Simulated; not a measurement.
## Cost against accuracy in the optics of SiMo3

How far do the settings move the optical read-outs of SiMo3?

Main program and level: unnamed code; DFT, PBE, plane-wave PAW, default files, scalar-relativistic, independent-particle optical response without local fields.

### Step 1. The starting structure

Symmetry: Pm-3n, No. 223, cubic system. Conventional cell: a = 4.889 Å, b = 4.889 Å, c = 4.889 Å, α = 90.00°, β = 90.00°, γ = 90.00°. Mo has 2 Mo at 2.44 Å and 4 Si at 2.73 Å nearest. Si has 12 Mo at 2.73 Å nearest. Farther neighbours are not listed.

Coordinates:

```cif
data_structure
_symmetry_space_group_name_H-M 'P 1'
_symmetry_Int_Tables_number 1
_cell_length_a 4.8890
_cell_length_b 4.8890
_cell_length_c 4.8890
_cell_angle_alpha 90.000
_cell_angle_beta 90.000
_cell_angle_gamma 90.000
_cell_volume 116.86
loop_
_atom_site_label
_atom_site_type_symbol
_atom_site_fract_x
_atom_site_fract_y
_atom_site_fract_z
_atom_site_occupancy
Mo1 Mo 0.00000 0.50000 0.25000 1
Mo2 Mo 0.00000 0.50000 0.75000 1
Mo3 Mo 0.50000 0.25000 0.00000 1
Mo4 Mo 0.75000 0.00000 0.50000 1
Mo5 Mo 0.50000 0.75000 0.00000 1
Mo6 Mo 0.25000 0.00000 0.50000 1
Si7 Si 0.50000 0.50000 0.50000 1
Si8 Si 0.00000 0.00000 0.00000 1
```

### Step 2. Spectrum

With the density converged, the vertical transitions are summed over the zone.

Contents of input.yaml:

```yaml
crystal:
  lattice:
    - [4.889, 0.0, 0.0]
    - [0.0, 4.889, 0.0]
    - [0.0, 0.0, 4.889]
  atoms:
    - { symbol: Mo, position: [0.0, 0.5, 0.25] }
    - { symbol: Mo, position: [0.0, 0.5, 0.75] }
    - { symbol: Mo, position: [0.5, 0.25, 0.0] }
    - { symbol: Mo, position: [0.75, 0.0, 0.5] }
    - { symbol: Mo, position: [0.5, 0.75, 0.0] }
    - { symbol: Mo, position: [0.25, 0.0, 0.5] }
    - { symbol: Si, position: [0.5, 0.5, 0.5] }
    - { symbol: Si, position: [0.0, 0.0, 0.0] }
kpoints:
  mp_grid: { grid: [5, 5, 5] }
scf:
  occupations: { method: fermi_dirac, width: 0.05 }
hamiltonian:
  xc: pbe
  pseudopotentials: { kind: paw }
output:
  optics:
    e_range: [0, 14]
    de: 0.05
    sigma: 0.15
    drude_damping: 0.05
    nscf_kmesh: { grid: [6, 6, 6] }
    bands: { spectra_wanted_up_to: 14 }
```

The run is started by

```bash
$ dft run input.yaml --threads 4 --pin off --max-ram 8192MiB --backend cpu --events-out ev --progress --plain --runs-dir out
```

Numbers of over 12 decimals in the logs are rounded to 6 here.

The log of the run:

```text
[...]
Crystal: 8 atoms, lattice volume = 116.858 Å³
Basis set: ecut = 420 eV, 2301 PW (Γ)
Bands: 56, of which v1, the nominal top of the filled ones, is band 46 counted from 1 (45 counted from 0)
[...]
Space group: Pm-3n (ITA 223), of the structure as read, at distance tolerance 4.9e-5 Å
k-points: 10 of 125
[...]
preconditioner: auto → Resta (q_TF=auto, 2.622 Å⁻¹)  ε∞=19.6  [insulator: Δε(μ)=0.187 eV  Ē_g=5.283 eV  σ=0.050 eV  W_gap=0.73  n_scr=32 (ndim 8)  ℏωp=22.8 eV  f_vac=0.000  D(μ)=2.46/eV (n_scr^D=18)  ε∞_Penn≈19.6]
[...]
SCF 1 converged in 7 iterations: F = -31010.381886 eV  dr2 = 7.39e-12
[...]
SCF converged after 7 iterations
Free energy (F): -31010.381886 eV
[...]
Fermi energy:    19.772550 eV
[...]
(head of the table of spectra)
# intraband_term = drude
# n_periodic_directions = 3
# eps1_interband_at_0(xx yy zz xy xz yz) = 227.360945 227.360945 227.360945 -0.000000 -0.000000 0.000000
# eps1_interband_at_0_completed(xx yy zz) = 227.487796 227.487796 227.487796
# k_sum = mesh_cells
# eps2_relative_error = 0.0006
# drude_weight_relative_error = 0.0126
# eps1_interband_at_0_relative_error = 0.0135
# f_sum_interband_n_eff(xx yy zz) = 64.772341 64.772341 64.772341
# f_sum_interband_n_eff_momentum_only(xx yy zz) = 53.134156 53.134156 53.134156
# fermi_ev = 19.743585
# fermi_mp_grid = 6 6 6
# fermi_mp_shift = 0 0 0
# occupation_method = fermi_dirac
# smearing_width_ev = 5e-2
# drude_damping_ev = 5e-2
# drude_plasma_energy_squared_ev2(xx yy zz xy xz yz) = 32.489385 32.489385 32.489385 -0.000000 0.000000 0.000000
# drude_plasma_energy_ev(xx yy zz) = 5.699946 5.699946 5.699946
# f_sum_intraband_n_eff(xx yy zz) = 2.753512 2.753512 2.753512
# f_sum_n_eff(xx yy zz) = 67.525854 67.525854 67.525854 of n_electrons = 92.000000
```

Elapsed: 68 s, on 4 threads of Arm Neoverse V2, shared host; peak memory 1.5 GiB; 4.3 min of CPU time.

Read-outs, printed or worked out from the files:

- main peak of the optical conductivity above 1 eV, first axis: 3.979 eV
- Drude plasma energy, first axis: 5.700 eV
- bands summed: 97
- spectra valid up to: 20.05 eV
- program's estimate of the k-sum error in Im epsilon: 0.06 %
- electrons in the f-sum: 67.53

Table of Im ε, any direction by photon energy; read off at these points:

```csv
photon energy (eV),"Im ε, any direction"
0.50,96.9
1.00,37.5
1.50,31.2
1.80,34.8
2.00,33.9
2.50,32.8
3.00,24.9
3.50,21.7
4.00,24.1
4.50,16.8
5.00,11.9
5.50,10.8
6.00,10.6
6.50,9.52
7.00,7.04
7.50,7.31
8.00,5.46
8.50,5.01
9.00,3.87
9.50,3.61
10.00,3.58
10.50,3.47
11.00,3.27
11.50,3.32
12.00,2.81
12.50,2.40
13.00,1.94
13.50,1.52
14.00,1.72
```

The most distinct maxima of the Im ε, any direction lie at 1.80 and 3.95 eV, the highest at 1.8 eV. 

### Step 3. Functional LDA

Another local or semilocal functional on the same cell shows how much of the result is the choice of functional.

This step: DFT, LDA, plane-wave PAW, default files, scalar-relativistic, independent-particle optical response without local fields.

input.yaml: that of step 2 with these lines changed.

```diff
@@ -19,3 +19,3 @@
 hamiltonian:
-  xc: pbe
+  xc: lda
   pseudopotentials: { kind: paw }
```

The log of the run:

```text
[...]
Crystal: 8 atoms, lattice volume = 116.858 Å³
Basis set: ecut = 420 eV, 2301 PW (Γ)
Bands: 56, of which v1, the nominal top of the filled ones, is band 46 counted from 1 (45 counted from 0)
[...]
k-points: 10 of 125
[...]
SCF 1 converged in 8 iterations: F = -30277.383124 eV  dr2 = 7.80e-13
[...]
SCF converged after 8 iterations
Free energy (F): -30277.383124 eV
[...]
Fermi energy:    19.491903 eV
[...]
(head of the table of spectra)
# intraband_term = drude
# n_periodic_directions = 3
[...]
# eps1_interband_at_0_completed(xx yy zz) = 228.748351 228.748351 228.748351
# k_sum = mesh_cells
# eps2_relative_error = 0.0006
# drude_weight_relative_error = 0.0130
# eps1_interband_at_0_relative_error = 0.0132
# f_sum_interband_n_eff(xx yy zz) = 64.710669 64.710669 64.710669
# f_sum_interband_n_eff_momentum_only(xx yy zz) = 53.242038 53.242038 53.242038
# fermi_ev = 19.462428
# fermi_mp_grid = 6 6 6
# fermi_mp_shift = 0 0 0
# occupation_method = fermi_dirac
# smearing_width_ev = 5e-2
# drude_damping_ev = 5e-2
[...]
# drude_plasma_energy_ev(xx yy zz) = 5.697920 5.697920 5.697920
# f_sum_intraband_n_eff(xx yy zz) = 2.751555 2.751555 2.751555
# f_sum_n_eff(xx yy zz) = 67.462225 67.462225 67.462225 of n_electrons = 92.000000
```

Wall time 68 s (4 threads); peak memory 1.5 GiB.

This step gave:

| Quantity | Value |
| --- | --- |
| main peak of the optical conductivity above 1 eV, first axis | 3.961 eV |
| Drude plasma energy, first axis | 5.698 eV |
| spectra valid up to | 19.95 eV |
| electrons in the f-sum | 67.46 |

The runs together. Table of Im ε by photon energy; read off at these points:

```csv
photon energy (eV),base run,functional LDA
0.50,96.9,98.5
1.00,37.5,38.0
1.50,31.2,31.3
1.80,34.8,34.9
2.00,33.9,33.9
2.50,32.8,32.8
3.00,24.9,24.9
3.50,21.7,21.8
4.00,24.1,24.4
4.50,16.8,16.8
5.00,11.9,12.0
5.50,10.8,10.9
6.00,10.6,10.7
6.50,9.52,9.52
7.00,7.04,7.24
7.50,7.31,7.26
8.00,5.46,5.53
8.50,5.01,5.05
9.00,3.87,3.74
9.50,3.61,3.57
10.00,3.58,3.50
10.50,3.47,3.35
11.00,3.27,3.25
11.50,3.32,3.27
12.00,2.81,2.69
12.50,2.40,2.38
13.00,1.94,1.91
13.50,1.52,1.52
14.00,1.72,1.68
```

The conductivity's main peak above 1 eV goes from 3.98 to 3.96 eV and the Drude plasma energy along the first axis stays at 5.70 eV, at about the same cost.

### Step 4. Functional r2SCAN

Against step 2, at the same geometry, the functional and the cutoff change.

One rung up from the GGA: a meta-GGA.

This step: DFT, r2SCAN, plane-wave PAW, default files, scalar-relativistic, independent-particle optical response without local fields.

input.yaml: that of step 3 with these lines changed.

```diff
@@ -19,3 +19,3 @@
 hamiltonian:
-  xc: lda
+  xc: r2scan
   pseudopotentials: { kind: paw }
```

Total energies of two functionals don't compare. The cutoff isn't typed and follows the default for these files.

The log of the run:

```text
[...]
Crystal: 8 atoms, lattice volume = 116.858 Å³
Basis set: ecut = 500 eV, 2945 PW (Γ), exchange–correlation on 144×144×144 points (64 copies of the dense FFT grid, shifted against one another)
Bands: 56, of which v1, the nominal top of the filled ones, is band 46 counted from 1 (45 counted from 0)
[...]
k-points: 10 of 125
[...]
SCF 1 converged in 9 iterations: F = -31086.440414 eV  dr2 = 1.78e-13
[...]
SCF converged after 9 iterations
Free energy (F): -31086.440414 eV
[...]
Fermi energy:    19.769793 eV
[...]
(head of the table of spectra)
# intraband_term = drude
# n_periodic_directions = 3
[...]
# eps1_interband_at_0_completed(xx yy zz) = 221.560704 221.560704 221.560704
# k_sum = mesh_cells
# eps2_relative_error = 0.0007
# drude_weight_relative_error = 0.0094
# eps1_interband_at_0_relative_error = 0.0145
# f_sum_interband_n_eff(xx yy zz) = 67.937017 67.937017 67.937017
# f_sum_interband_n_eff_momentum_only(xx yy zz) = 50.886081 50.886081 50.886081
# fermi_ev = 19.738409
# fermi_mp_grid = 6 6 6
# fermi_mp_shift = 0 0 0
# occupation_method = fermi_dirac
# smearing_width_ev = 5e-2
# drude_damping_ev = 5e-2
[...]
# drude_plasma_energy_ev(xx yy zz) = 5.855990 5.855990 5.855990
# f_sum_intraband_n_eff(xx yy zz) = 2.906338 2.906338 2.906338
# f_sum_n_eff(xx yy zz) = 70.843355 70.843355 70.843355 of n_electrons = 92.000000
```

The job ended after 86 s (4 threads; peak memory 1.8 GiB; 5.5 min of CPU time).

Numbers from this step:

- main peak of the optical conductivity above 1 eV, first axis: 4.264 eV
- Drude plasma energy, first axis: 5.856 eV
- spectra valid up to: 21.23 eV
- program's estimate of the k-sum error in Im epsilon: 0.07 %
- electrons in the f-sum: 70.84

The runs together. Im ε against photon energy; read off at these points:

```csv
photon energy (eV),base run,functional r2SCAN
0.50,96.9,93.1
1.00,37.5,33.9
1.50,31.2,28.9
1.80,34.8,31.6
2.00,33.9,32.9
2.50,32.8,32.5
3.00,24.9,24.1
3.50,21.7,22.3
4.00,24.1,20.4
4.50,16.8,19.4
5.00,11.9,12.1
5.50,10.8,10.5
6.00,10.6,9.45
6.50,9.52,9.66
7.00,7.04,8.24
7.50,7.31,6.56
8.00,5.46,6.74
8.50,5.01,5.04
9.00,3.87,4.73
9.50,3.61,4.00
10.00,3.58,3.63
10.50,3.47,3.63
11.00,3.27,3.63
11.50,3.32,3.17
12.00,2.81,3.26
12.50,2.40,3.08
13.00,1.94,2.51
13.50,1.52,1.95
14.00,1.72,1.61
```

The conductivity's main peak above 1 eV goes from 3.98 to 4.26 eV and the Drude plasma energy along the first axis goes from 5.70 to 5.86 eV, at 1.3 times the base run's time.

### Step 5. Spin-orbit coupling

Does spin-orbit coupling matter here? It needs spinor wave functions, so it costs several times more.

This step: DFT, PBE, plane-wave PAW, default files, with spin-orbit coupling, independent-particle optical response without local fields.

input.yaml: that of step 4 with these lines changed.

```diff
@@ -19,4 +19,7 @@
 hamiltonian:
-  xc: r2scan
-  pseudopotentials: { kind: paw }
+  xc: pbe
+  pseudopotentials: { kind: paw_fr }
+magnetization:
+  noncollinear: true
+  spin_orbit: true
 output:
```

The log of the run:

```text
Engine: dft, aarch64-unknown-linux-gnu
Pseudopotentials: kind: paw_fr
Pseudopotential: Mo, paw_fr, valence charge 14, recommended cutoff 420 eV (normal), Mo.paw#standard-fr
Pseudopotential: Si, paw_fr, valence charge 4, recommended cutoff 420 eV (normal), Si.paw#standard-fr
Functional definition: PBE
  parameter kappa = 0.804
  parameter beta = 0.066725
  exchange = pbe_x(kappa = kappa, mu = beta*pi^2/3)
  correlation = pbe_c(beta = beta)
non-collinear run that drives no moment, with spin-orbit: no starting moment large enough to seed its density (crystal.atoms[].spin), no starting occupations that ask for one, no magnetisation constraint and no magnetic field, so the semilocal B_xc is pinned to zero
Crystal: 8 atoms, lattice volume = 116.858 Å³
Basis set: ecut = 420 eV, 2301 PW (Γ)
Bands: 112, of which v1, the nominal top of the filled ones, is band 92 counted from 1 (91 counted from 0)
Symmetry: 48 space group operations + 48 with time reversal
Magnetic group: BNS 223.105 (UNI 1607), of the structure as read, at distance tolerance 4.9e-5 Å
k-points: 10 of 125
Projection manifold: j_resolved (fully-relativistic pseudo-atomic orbitals)
Non-local potential: Mo, projectors of the file, l = 0: 3, l = 1: 4, l = 2: 4, l = 3: 2
Non-local potential: Si, projectors of the file, l = 0: 2, l = 1: 4, l = 2: 4
PAW form: soft (Blöchl's): semilocal exchange-correlation on the pseudo side does not see the compensation charge
PAW one-centre angular grid: Mo, 590 points (default); XC on 64 Gauss nodes
PAW one-centre angular grid: Si, 110 points (default); XC on 64 Gauss nodes
Initial density: superposition of atomic densities (chi_scale 0.1, normalization cell, long waves kept (reshape's long-wave potential 0.00 eV rms))
Initial wavefunctions: pseudopotential atomic-orbital guess
Functional: x = pbe(κ = 0.804, μ = 0.219515), c = pbe(β = 0.066725)
SCF iter   1: F=—  HF=-31021.617245 eV  |F-HF|=—  |Δ(HF+E_count)|=         —  Δρ=9.79e-2  dr2=1.35e1  dr2_m=0.00e0 (ungated)  ethr=3.10e-3  |M|=0.00e0 ∫|m|=0.00e0 μB  |m|>n=0.0e0 m-floor=0.0e0 τ_xc=0.0e0  β_m=0.30  ⟨swp⟩=5.8  Hψ=2354  notcnv=0  defer=10
preconditioner: auto → Kerker (q_TF=auto, 2.622 Å⁻¹)  [metal: Δε(μ)=0.015 eV  Ē_g=5.807 eV  σ=0.050 eV  W_gap=0.07  n_scr=32 (ndim 8)  ℏωp=22.8 eV  f_vac=0.000  D(μ)=4.21/eV (n_scr^D=26)]
spin=Noncollinear: Kerker preconditioning applied to the charge; magnetization (m_x, m_y, m_z) channels mix plain (no charge-response kernel on spin).
SCF iter   2: F=—  HF=-31019.219184 eV  |F-HF|=—  |Δ(HF+E_count)|=    2.40e0  Δρ=6.75e-2  dr2=6.05e0  dr2_m=0.00e0 (ungated)  ethr=3.10e-3  |M|=0.00e0 ∫|m|=0.00e0 μB  |m|>n=0.0e0 m-floor=0.0e0 τ_xc=0.0e0  β_m=0.60  ⟨swp⟩=2.0  Hψ=876  notcnv=0  defer=88
SCF iter   3: F=—  HF=-31017.398874 eV  |F-HF|=—  |Δ(HF+E_count)|=    1.82e0  Δρ=1.07e-2  dr2=7.06e-2  dr2_m=0.00e0 (ungated)  ethr=3.10e-3  |M|=0.00e0 ∫|m|=0.00e0 μB  |m|>n=0.0e0 m-floor=0.0e0 τ_xc=0.0e0  β_m=0.80  ⟨swp⟩=3.2  Hψ=1155  notcnv=0  defer=86
SCF iter   4: F=—  HF=-31017.399758 eV  |F-HF|=—  |Δ(HF+E_count)|=   8.84e-4  Δρ=1.95e-3  dr2=4.25e-3  dr2_m=0.00e0 (ungated)  ethr=7.67e-5  |M|=0.00e0 ∫|m|=0.00e0 μB  |m|>n=0.0e0 m-floor=0.0e0 τ_xc=0.0e0  β_m=0.90  ⟨swp⟩=3.2  Hψ=976  notcnv=0  defer=70
SCF iter   5: F=—  HF=-31017.398563 eV  |F-HF|=—  |Δ(HF+E_count)|=   1.19e-3  Δρ=3.04e-4  dr2=1.08e-4  dr2_m=0.00e0 (ungated)  ethr=4.62e-6  |M|=0.00e0 ∫|m|=0.00e0 μB  |m|>n=0.0e0 m-floor=0.0e0 τ_xc=0.0e0  β_m=0.95  ⟨swp⟩=2.8  Hψ=974  notcnv=0  defer=70
SCF iter   6: F=—  HF=-31017.398524 eV  |F-HF|=—  |Δ(HF+E_count)|=   3.94e-5  Δρ=3.10e-5  dr2=6.16e-7  dr2_m=0.00e0 (ungated)  ethr=1.18e-7  |M|=0.00e0 ∫|m|=0.00e0 μB  |m|>n=0.0e0 m-floor=0.0e0 τ_xc=0.0e0  β_m=0.98  ⟨swp⟩=2.0  Hψ=737  notcnv=0  defer=70
SCF iter   7: F=—  HF=-31017.398663 eV  |F-HF|=—  |Δ(HF+E_count)|=   1.40e-4  Δρ=6.43e-6  dr2=2.56e-8  dr2_m=0.00e0 (ungated)  ethr=6.69e-10  |M|=0.00e0 ∫|m|=0.00e0 μB  |m|>n=0.0e0 m-floor=0.0e0 τ_xc=0.0e0  β_m=0.99  ⟨swp⟩=2.7  Hψ=968  notcnv=0  defer=70
SCF iter   8: F=—  HF=-31017.398663 eV  |F-HF|=—  |Δ(HF+E_count)|=  5.57e-10  Δρ=8.23e-7  dr2=6.92e-10  dr2_m=0.00e0 (ungated)  ethr=2.78e-11  |M|=0.00e0 ∫|m|=0.00e0 μB  |m|>n=0.0e0 m-floor=0.0e0 τ_xc=0.0e0  β_m=0.99  ⟨swp⟩=2.7  Hψ=990  notcnv=0  defer=70
SCF iter   9: F=—  HF=-31017.398663 eV  |F-HF|=—  |Δ(HF+E_count)|=  8.37e-11  Δρ=1.41e-7  dr2=2.06e-11  dr2_m=0.00e0 (ungated)  ethr=1.00e-12  |M|=0.00e0 ∫|m|=0.00e0 μB  |m|>n=0.0e0 m-floor=0.0e0 τ_xc=0.0e0  β_m=1.00  ⟨swp⟩=2.0  Hψ=684  notcnv=0  defer=70
SCF iter  10: F=-31017.398663 eV  HF=-31017.398663 eV  |F-HF|=7.28e-12  |Δ(HF+E_count)|=  7.28e-12  Δρ=1.93e-8  dr2=3.43e-13  dr2_m=0.00e0 (ungated)  ethr=1.00e-12  |M|=0.00e0 ∫|m|=0.00e0 μB  |m|>n=0.0e0 m-floor=0.0e0 τ_xc=0.0e0  ⟨swp⟩=9.6  Hψ=1570  notcnv=0
SCF 1 converged in 10 iterations: F = -31017.398663 eV  dr2 = 3.43e-13
[...]
NSCF: frozen V_eff on 20 k-points
```

Run time: 14 min. Hardware: 4 threads; peak memory 4.3 GiB.

In the SCF lines HF is the Harris–Foulkes energy and dr2 the Hartree energy of the density residual, in eV; the loop may stop once dr2 is under the threshold and the program's other checks hold. Hψ counts applications of the Hamiltonian.

The run was cut off at the time limit after its SCF cycle had converged; no result of it is taken.

### Step 6. Cost and result

Missteps, static runs and runs along another axis are left out of this table.

Times are for 4 threads of Arm Neoverse V2, shared host. The series side by side:

```csv
no.,run,"Drude plasma energy, first axis (eV)","main peak of the optical conductivity above 1 eV, first axis (eV)",time,memory (GiB)
1,spectrum,5.700,3.979,68 s,1.5
2,functional LDA,5.698,3.961,68 s,1.5
3,functional r2SCAN,5.856,4.264,86 s,1.8
```

### Step 7. Outcome

```
main peak of the optical conductivity above 1 eV, first axis : 3.98 eV
Drude plasma energy, first axis                              : 5.70 eV
```

In words: The Drude plasma energy along the first axis moves most in “functional r2SCAN” (+3 %). It changes by under 1 % in “functional LDA”. Along x the bare Drude plasma energy is 5.7 eV; Re ε first rises through zero at 1.29 eV, far lower, because interband transitions screen the carriers. Im ε is 33 there, so the loss peak at that energy is weak. Across the runs of step 6 the Drude plasma energy, first axis runs from 5.70 eV (functional LDA) to 5.86 eV (functional r2SCAN). In the base run ε includes the program's bounded estimate of what the bands above those summed add. The carriers' damping of 0.05 eV is typed, not computed; at 0.8 eV the carriers give 8 % of Im ε along the first axis; the rest comes from the sum over bands, which at low energy also holds close bands and the noise of the mesh. The Fermi-Dirac width of 0.05 eV acts as an electron temperature of 580 K in the carriers' term. Besides steps told in other documents, this task had 1 step that ran out of time; those not told in a step above aren't shown.

[Logs are printed without paths, hosts, clocks, repeated set-up lines and the standing remarks that a program may print on its own settings, such as how far it seeks lower states.]

[Hosts, paths, dates, database ids (printed as entryN), source tags and the programs' standing remarks are cut or masked in the printed files.]
